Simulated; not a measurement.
## Optical spectrum of CdBr2 (model structure), level by level

Aim: to see which settings the spectrum of CdBr2 (model structure) depends on, and what each costs. The structure is a model built here, which may or may not match a known phase.

Method: DFT, PBE, plane-wave PAW, default files, scalar-relativistic, independent-particle optical response without local fields.

### 1. Set-up

The cell holds 3 atoms: 1 Cd and 2 Br. Its edges and angles: a = 3.998 Å, b = 3.998 Å, c = 30.090 Å, α = 90.0°, β = 90.0°, γ = 60.0°. All I replaced by Br in a single layer of CdI2. Vacuum lies along c. The height across the vacuum is the one that the program set for its solve, not the one typed.

### 2. Relaxation

Spectra hang on bond lengths, so the cell is first brought to its minimum.

This step: DFT, PBE, plane-wave PAW, default files, scalar-relativistic, relaxation.

The input, input.yaml:

```yaml
crystal:
  lattice:
    - [3.99828794, 0.0, 0.0]
    - [1.99914397, 3.46261893, 0.0]
    - [0.0, 0.0, 19.42214369]
  atoms:
    - { symbol: Cd, position: [0.0, 0.0, 0.49998679] }
    - { symbol: Br, position: [0.66666667, 0.66666667, 0.41904076] }
    - { symbol: Br, position: [0.33333333, 0.33333333, 0.58095924] }
  periodic: [true, true, false]
kpoints:
  mp_grid: { grid: [8, 8, 1] }
scf:
  occupations: { method: fermi_dirac, width: 0.05 }
hamiltonian:
  xc: pbe
  pseudopotentials: { kind: paw }
output:
  forces: true
  stress: true
relax:
  f_tol: 0.02
  max_steps: 50
  cell: {}
```

The run is started by

```
$ dft run input.yaml --threads 4 --pin off --max-ram 8192MiB --backend cpu --events-out ev --progress --plain --runs-dir out
```

Numbers of over 12 decimals in the logs are rounded to 6 here.

The log of the run:

```text
[...]
F+E_penalty+E_count = -13823.46734392 eV   max|allowed force component| = 1.895e-3 eV/Å   (the final SCF, on the basis selected at the relaxed cell)
  cell:  # Å, volume = 429.9727 Å³
    - [4.062065, 0, 0]
    - [2.031032, 3.517851, 0]
    - [0, 0, 30.089608]
  atoms:
    - { symbol: Cd, position: [0, 0, 0.322736] }
    - { symbol: Br, position: [0.666667, 0.666667, 0.270673] }
    - { symbol: Br, position: [0.333333, 0.333333, 0.374798] }
[key lines of the parts left out:]
SCF converged after 6 iterations
Free energy (F): -13823.467344 eV
Fermi energy:    -5.617354 eV
P = ½ c Tr σ = 0.0138 N/m
```

Run time: 14 s. Hardware: 4 threads of AMD EPYC 7R13 (Zen 3), shared host; peak memory 0.78 GiB.

With the open boundary the program solves in a cell lengthened to 30.1 Å along the normal; volumes below are of that cell.

Relaxation path:

```
step  energy less that of the first step (eV)  largest force component (eV/Å)  volume (Å³)
   1                                   0.0000                          0.1359       416.58
   2                                  -0.0070                          0.0934       422.27
   3                                  -0.0106                          0.0237       426.32
   4                                  -0.0112                          0.0019       429.97
  5*                                  -0.0116                          0.0019       429.97
```

Relaxation steps marked * repeat the geometry before them on a plane-wave basis chosen anew for their cell, so energy and pressure can jump there.

The run keeps the 12 symmetry operations that it works with, so distortions that break them were not tested.

| cell as run | before | after | change |
| --- | --- | --- | --- |
| a (Å) | 3.998 | 4.062 | +1.6 % |
| b (Å) | 3.998 | 4.062 | +1.6 % |

The relaxed structure:

```cif
data_structure
_symmetry_space_group_name_H-M 'P 1'
_symmetry_Int_Tables_number 1
_cell_length_a 4.0621
_cell_length_b 4.0621
_cell_length_c 30.0896
_cell_angle_alpha 90.000
_cell_angle_beta 90.000
_cell_angle_gamma 60.000
_cell_volume 429.97
loop_
_atom_site_label
_atom_site_type_symbol
_atom_site_fract_x
_atom_site_fract_y
_atom_site_fract_z
_atom_site_occupancy
Cd1 Cd 0.00000 0.00000 0.32274 1
Br2 Br 0.66667 0.66667 0.27067 1
Br3 Br 0.33333 0.33333 0.37480 1
```

The relaxation ends with a largest force component of 0.0019 eV/Å.

### 3. Spectrum

The spectrum is a sum over vertical transitions between filled and empty bands at the fixed density, so many empty bands are needed.

This step: DFT, PBE, plane-wave PAW, default files, scalar-relativistic, independent-particle optical response without local fields.

The input, input.yaml:

```yaml
crystal:
  lattice:
    - [4.0620647407, 0.0, 0.0]
    - [2.0310323704, 3.5178512573, 0.0]
    - [0.0, 0.0, 18.13]
  atoms:
    - { symbol: Cd, position: [0.0, 0.0, 0.5] }
    - { symbol: Br, position: [0.6666666667, 0.6666666667, 0.4135944076] }
    - { symbol: Br, position: [0.3333333333, 0.3333333333, 0.5864055924] }
kpoints:
  mp_grid: { grid: [8, 8, 1] }
scf:
  occupations: { method: fixed }
hamiltonian:
  xc: pbe
  pseudopotentials: { kind: paw }
output:
  optics:
    e_range: [0, 12]
    de: 0.05
    sigma: 0.1
    nscf_kmesh: { grid: [15, 15, 1] }
    bands: { spectra_wanted_up_to: 12 }
```

The log of the run:

```text
[...]
Crystal: 3 atoms, lattice volume = 259.073 Å³
Basis set: ecut = 420 eV, 5053 PW (Γ)
Bands: 21, of which v1, the nominal top of the filled ones, is band 17 counted from 1 (16 counted from 0)
[...]
k-points: 10 of 64
[...]
SCF 1 converged in 8 iterations: F = -13823.467566 eV  dr2 = 9.20e-12
[...]
SCF converged after 8 iterations
Free energy (F): -13823.467566 eV
[...]
Fermi energy:    -3.497693 eV
[...]
(head of the table of spectra)
# eps_inf(xx yy zz) = 2.270428 2.270428 2.126056
# eps_inf_bands = all
# eps_inf_summed_bands(xx yy zz) = 2.216791 2.216791 2.071921
# eps_inf_completed(xx yy zz) = 2.270428 2.270428 2.126056
# k_sum = mesh_cells
# eps2_relative_error = 0.0009
# eps_inf_relative_error = 0.0042
# f_sum_n_eff(xx yy zz) = 16.047845 16.047845 15.981096 of n_electrons = 34.000000
# f_sum_n_eff_momentum_only(xx yy zz) = 14.197915 14.197915 14.166737
# n_bands = 48
# n_bands_set_by = photon_energy
# valid_up_to_ev = 17.104778
# evaluated_top_ev = 120.350000
# all_electron_strengths = true
# band_completion = completed
# lanczos_steps = 9
# wanted_up_to_ev = 12.000000
# change_inside_cells = 0.0007 (estimated)
```

It took 19 s on 4 threads; peak memory 1.2 GiB.

This step gave:

* static polarisability along x: 1.833 Å
* onset (0.5 % absorbance, or the direct gap if higher): 3.509 eV
* strongest absorbance peak: 6.313 eV
* peak absorbance: 23.61 %
* least direct gap on the mesh: 3.239 eV
* bands summed: 48
* spectra valid up to: 17.10 eV
* program's estimate of the k-sum error in Im epsilon: 0.09 %
* electrons in the f-sum: 16.05

The absorbance of the free sheet, E ∥ x or y has structure finer than the step of the table below, so its rows give means over 0.25 eV, whole bins alone (the curve runs from 0 to 12 eV). Peaks (eV: height): 5.100: 15.6, 6.300: 23.5, 8.800: 13.4, 9.950: 14.2.

Absorbance of the free sheet, E ∥ x or y against photon energy; means over each step:

photon energy (eV), absorbance of the free sheet, E ∥ x or y (%) and a bar:
```
     3.00        0.0 
     3.25        0.1 
     3.50        0.7 #
     3.75        2.8 ####
     4.00        3.1 #####
     4.25        3.4 #####
     4.50        3.4 #####
     4.75        3.8 ######
     5.00       11.4 ##################
     5.25       10.5 #################
     5.50        8.5 ##############
     5.75        7.7 ############
     6.00        8.0 #############
     6.25       18.8 ##############################
     6.50       14.1 #######################
     6.75        7.4 ############
     7.00        6.2 ##########
     7.25        5.3 ########
     7.50        5.4 #########
     7.75        8.3 #############
     8.00        9.8 ################
     8.25       10.8 #################
     8.50        9.9 ################
     8.75       12.7 ####################
     9.00       11.9 ###################
     9.25       10.0 ################
     9.50       11.1 ##################
     9.75        9.9 ################
    10.00       12.5 ####################
    10.25       10.2 ################
    10.50        8.3 #############
    10.75        6.1 ##########
    11.00        5.9 #########
    11.25        6.5 ##########
    11.50        6.4 ##########
    11.75        6.8 ###########
```

### 4. Spin-orbit coupling

Spin-orbit coupling splits p, d and f bands, most on heavy atoms, and doubles the states to solve for.

This step: DFT, PBE, plane-wave PAW, default files, with spin-orbit coupling, independent-particle optical response without local fields.

Edit input.yaml of step 3 so:

```diff
@@ -15,3 +15,6 @@
   xc: pbe
-  pseudopotentials: { kind: paw }
+  pseudopotentials: { kind: paw_fr }
+magnetization:
+  noncollinear: true
+  spin_orbit: true
 output:
```

The log of the run:

```text
[...]
Crystal: 3 atoms, lattice volume = 259.073 Å³
Basis set: ecut = 420 eV, 5053 PW (Γ)
Bands: 42, of which v1, the nominal top of the filled ones, is band 34 counted from 1 (33 counted from 0)
[...]
k-points: 10 of 64
[...]
SCF 1 converged in 10 iterations: F = -13826.874792 eV  dr2 = 5.40e-12
[...]
SCF converged after 10 iterations
Magnetization: |M| = 0.0000 μB,  M = (+0.0000, +0.0000, +0.0000) μB
[...]
Free energy (F): -13826.874792 eV
[...]
Fermi energy:    -3.337267 eV
[...]
(head of the table of spectra)
# eps_inf(xx yy zz) = 2.276404 2.276404 2.128724
# eps_inf_bands = all
# eps_inf_summed_bands(xx yy zz) = 2.222714 2.222714 2.074525
# eps_inf_completed(xx yy zz) = 2.276404 2.276404 2.128724
# k_sum = mesh_cells
# eps2_relative_error = 0.0008
# eps_inf_relative_error = 0.0042
# f_sum_n_eff(xx yy zz) = 16.046827 16.046827 15.978813 of n_electrons = 34.000000
# f_sum_n_eff_momentum_only(xx yy zz) = 14.194100 14.194100 14.162356
# n_bands = 96
# n_bands_set_by = photon_energy
# valid_up_to_ev = 17.000546
# evaluated_top_ev = 120.350000
# all_electron_strengths = true
# band_completion = completed
# lanczos_steps = 9
# wanted_up_to_ev = 12.000000
# change_inside_cells = 0.0007 (estimated)
```

The job ended after 2.2 min (4 threads; peak memory 2.1 GiB; 8.3 min of CPU time).

Numbers from this step:

- static polarisability along x: 1.842 Å
- onset (0.5 % absorbance, or the direct gap if higher): 3.361 eV
- strongest absorbance peak: 6.235 eV
- peak absorbance: 20.92 %
- least direct gap on the mesh: 3.086 eV
- bands summed: 96
- spectra valid up to: 17.00 eV
- program's estimate of the k-sum error in Im epsilon: 0.08 %

The absorbance of the free sheet has structure finer than the step of the table below, so its rows give means over 0.5 eV, whole bins alone (the curve runs from 0 to 12 eV). Peaks (eV: height): base run 5.10: 15.6, 6.30: 23.5, 8.80: 13.4, 9.95: 14.2; spin-orbit coupling 5.25: 11.3, 6.25: 20.8, 8.95: 12.7.

The runs together. Absorbance of the free sheet against photon energy; means over each step:

```
photon energy (eV)  base run (%)  spin-orbit coupling (%)
               2.5             0                        0
               3.0       0.00436                  0.00627
               3.5         0.996                     1.46
               4.0          3.17                     2.84
               4.5          3.45                     3.72
               5.0          9.71                     8.88
               5.5          8.49                     9.16
               6.0          9.66                     11.1
               6.5          14.7                     13.6
               7.0          6.17                     6.21
               7.5          5.87                     6.58
               8.0          9.88                     9.34
               8.5          10.7                     10.5
               9.0          11.8                     11.6
               9.5          10.4                     10.5
              10.0          11.4                     11.2
              10.5          8.24                     8.22
              11.0          6.05                     6.22
              11.5          6.62                     6.57
```

The static polarisability goes from 1.83 to 1.84 Å, the least direct gap goes from 3.24 to 3.09 eV, the onset goes from 3.51 to 3.36 eV and the strongest peak goes from 6.31 to 6.24 eV, at 7.1 times the base run's time.

### 5. Line width, 0.03 eV

The broadening is typed; it stands in for lifetimes and for the finite mesh, and it sets peak heights.

This step: DFT, PBE, plane-wave PAW, default files, scalar-relativistic, independent-particle optical response without local fields.

Edit input.yaml of step 4 so:

```diff
@@ -15,6 +15,3 @@
   xc: pbe
-  pseudopotentials: { kind: paw_fr }
-magnetization:
-  noncollinear: true
-  spin_orbit: true
+  pseudopotentials: { kind: paw }
 output:
@@ -23,3 +20,3 @@
     de: 0.05
-    sigma: 0.1
+    sigma: 0.03
     nscf_kmesh: { grid: [15, 15, 1] }
```

The log of the run:

```text
[...]
Crystal: 3 atoms, lattice volume = 259.073 Å³
Basis set: ecut = 420 eV, 5053 PW (Γ)
Bands: 21, of which v1, the nominal top of the filled ones, is band 17 counted from 1 (16 counted from 0)
[...]
k-points: 10 of 64
[...]
SCF 1 converged in 8 iterations: F = -13823.467566 eV  dr2 = 9.20e-12
[...]
SCF converged after 8 iterations
Free energy (F): -13823.467566 eV
[...]
Fermi energy:    -3.497693 eV
[...]
(head of the table of spectra)
# eps_inf(xx yy zz) = 2.270083 2.270083 2.125890
# eps_inf_bands = all
# eps_inf_summed_bands(xx yy zz) = 2.215129 2.215129 2.070299
# eps_inf_completed(xx yy zz) = 2.270083 2.270083 2.125890
# k_sum = mesh_cells
# eps2_relative_error = 0.0006
# eps_inf_relative_error = 0.0042
# f_sum_n_eff(xx yy zz) = 15.924165 15.924165 15.852477 of n_electrons = 34.000000
# f_sum_n_eff_momentum_only(xx yy zz) = 14.078310 14.078310 14.059376
# n_bands = 47
# n_bands_set_by = photon_energy
# valid_up_to_ev = 17.191546
# evaluated_top_ev = 119.900000
# all_electron_strengths = true
# band_completion = completed
# lanczos_steps = 9
# wanted_up_to_ev = 12.000000
# change_inside_cells = 0.0008 (estimated)
```

It took 20 s on 4 threads; peak memory 1.2 GiB.

Read-outs, printed or worked out from the files:

| Quantity | Value |
| --- | --- |
| static polarisability along x | 1.832 Å |
| onset (0.5 % absorbance, or the direct gap if higher) | 3.560 eV |
| strongest absorbance peak | 6.294 eV |
| peak absorbance | 29.13 % |
| least direct gap on the mesh | 3.239 eV |
| bands summed | 47 |
| spectra valid up to | 17.19 eV |
| program's estimate of the k-sum error in Im epsilon | 0.06 % |
| electrons in the f-sum | 15.92 |

The absorbance of the free sheet has structure finer than the step of the table below, so its rows give means over 0.5 eV, whole bins alone (the curve runs from 0 to 12 eV). Peaks (eV: height): base run 5.10: 15.6, 6.30: 23.5, 8.80: 13.4, 9.95: 14.2; line width, 0.03 eV 5.05: 22.3, 6.30: 29.0, 8.75: 14.1, 9.55: 13.1, 9.95: 17.1.

The runs together. Table of absorbance of the free sheet by photon energy; means over each step:

```csv
photon energy (eV),base run (%),"line width, 0.03 eV (%)"
2.5,0,0
3.0,0.00436,0.00113
3.5,0.996,0.996
4.0,3.17,3.16
4.5,3.45,3.45
5.0,9.71,9.54
5.5,8.49,8.40
6.0,9.66,8.90
6.5,14.7,15.0
7.0,6.17,6.14
7.5,5.87,5.83
8.0,9.88,9.89
8.5,10.7,10.6
9.0,11.8,11.8
9.5,10.4,10.3
10.0,11.4,11.4
10.5,8.24,8.20
11.0,6.05,6.04
11.5,6.62,6.67
```

The static polarisability stays at 1.83 Å, the least direct gap stays at 3.24 eV, the onset goes from 3.51 to 3.56 eV and the strongest peak goes from 6.31 to 6.29 eV, at about the same cost.

### 6. The ladder

Times are for 4 threads of AMD EPYC 7R13 (Zen 3), shared host. The series side by side:

```
no.                  run  onset (0.5 % absorbance, or the direct gap if higher) (eV)  least direct gap on the mesh (eV)  static polarisability along x (Å)  strongest absorbance peak (eV)     time  memory (GiB)
  1             spectrum                                                       3.509                              3.239                              1.833                           6.313     19 s           1.2
  2  spin-orbit coupling                                                       3.361                              3.086                              1.842                           6.235  2.2 min           2.1
  3  line width, 0.03 eV                                                       3.560                              3.239                              1.832                           6.294     20 s           1.2
```

### 7. Summary of results

```yaml
static_polarisability_along_x: 1.83 Å
onset_0p5_absorbance_or_the_direct_gap_if_higher: 3.51 eV
strongest_absorbance_peak: 6.31 eV
peak_absorbance: 23.6 %
```

What this shows: The static polarisability changes by under 1 % in “spin-orbit coupling” and “line width, 0.03 eV”. In the base run the highest peak of the absorbance is 23.6 % of normally incident light, at 6.31 eV (E ∥ x, up to 12 eV). Across the runs of step 6 the onset (0.5 % absorbance, or the direct gap if higher) runs from 3.36 eV (spin-orbit coupling) to 3.56 eV (line width, 0.03 eV), while the wall time spans a factor of 7.1. Excitons and phonon-assisted transitions are missing, and so are local fields; PBE gaps are as a rule too small, which pulls the onset down and the polarisability up. In the base run ε includes the program's bounded estimate of what the bands above those summed add. In the base run the cell is 18.1 Å high, and the in-plane polarisability is (ε − 1) times that height over 4π; a run in another cell uses its own height.

[Logs are printed without paths, hosts, clocks, repeated set-up lines and the standing remarks that a program may print on its own settings, such as how far it seeks lower states.]

[Hosts, paths, dates, database ids (printed as entryN), source tags and the programs' standing remarks are cut or masked in the printed files.]
